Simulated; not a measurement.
The system is LuMn2Ge2, space group I4/mmm.

```xyz
10
Lattice="-4.0160 4.0160 10.8509 0.0000 0.0000 10.8509 0.0000 4.0160 0.0000" Properties=species:S:1:pos:R:3 pbc="T T T"
Lu    0.0000    0.0000    0.0000
Lu   -2.0080    2.0080    5.4255
Mn    0.0000    2.0080    2.7127
Mn   -2.0080    4.0160    8.1382
Mn   -2.0080    4.0160   13.5636
Mn    0.0000    2.0080    8.1382
Ge    0.0000    0.0000    6.6449
Ge   -2.0080    2.0080   12.0704
Ge    0.0000    0.0000    4.2060
Ge   -2.0080    2.0080    9.6315
```

Method: LDA; plane-wave spin-polarised DFT, collinear, default PAW files, self-consistent single point. Settings: cutoff 420 eV, 7×14×14 k-mesh, Fermi-Dirac occupations, smearing width 0.1 eV, search for lower states off, initial order antiferro q=(1/2,1/2,1/2) +-+-, supercell matrix ([2, 0, 0], [1, 1, 0], [1, 0, 1]), start orbitals atoms, PAW set soft 2, starting moments 0 0 3.5 -3.5 3.5 -3.5 0 0 0 0 μB. Functional: LDA. The cell is a computed entry of a database, at its computed volume; whether it is the phase that this substance takes at low temperature was not checked, so the results belong to this structure alone. The program's own search for lower states was off in the run that this rests on.

**Question.** What does the calculation give for the site moment?

Opposed moments of equal size cancel, so the cell has no net moment. Symmetry leaves 3 kinds of site among the 10 atoms, and equivalent atoms carry values of equal size. Of the site moment by atom, the largest in size is 2.20 μB, on Mn3.

Site moment by atom:

```
atom  site moment (μB)
 Lu1              0.00
 Lu2              0.00
 Mn3              2.20
 Mn4             -2.20
 Mn5              2.20
 Mn6             -2.20
 Ge7              0.05
 Ge8             -0.05
 Ge9             -0.05
Ge10              0.05
```

Run time: 1.8 min on 4 threads of Arm Neoverse V1, shared host (SCF, LDA, spin-polarised, LuMn2Ge2, 10 atoms, k-mesh 7×14×14, cutoff 420 eV).

[Logs and program files are shortened in this print: banners, set-up blocks, solver, clock and traceback lines can be left out without a mark of their own.]

[Logs are printed without paths, hosts, clocks, repeated set-up lines and the standing remarks that a program may print on its own settings, such as how far it seeks lower states.]

[Hosts, paths, dates, database ids (printed as entryN), source tags and the programs' standing remarks are cut or masked in the printed files.]

[Where a cell is said to come from a database of computed structures, the database is the Materials Project.]
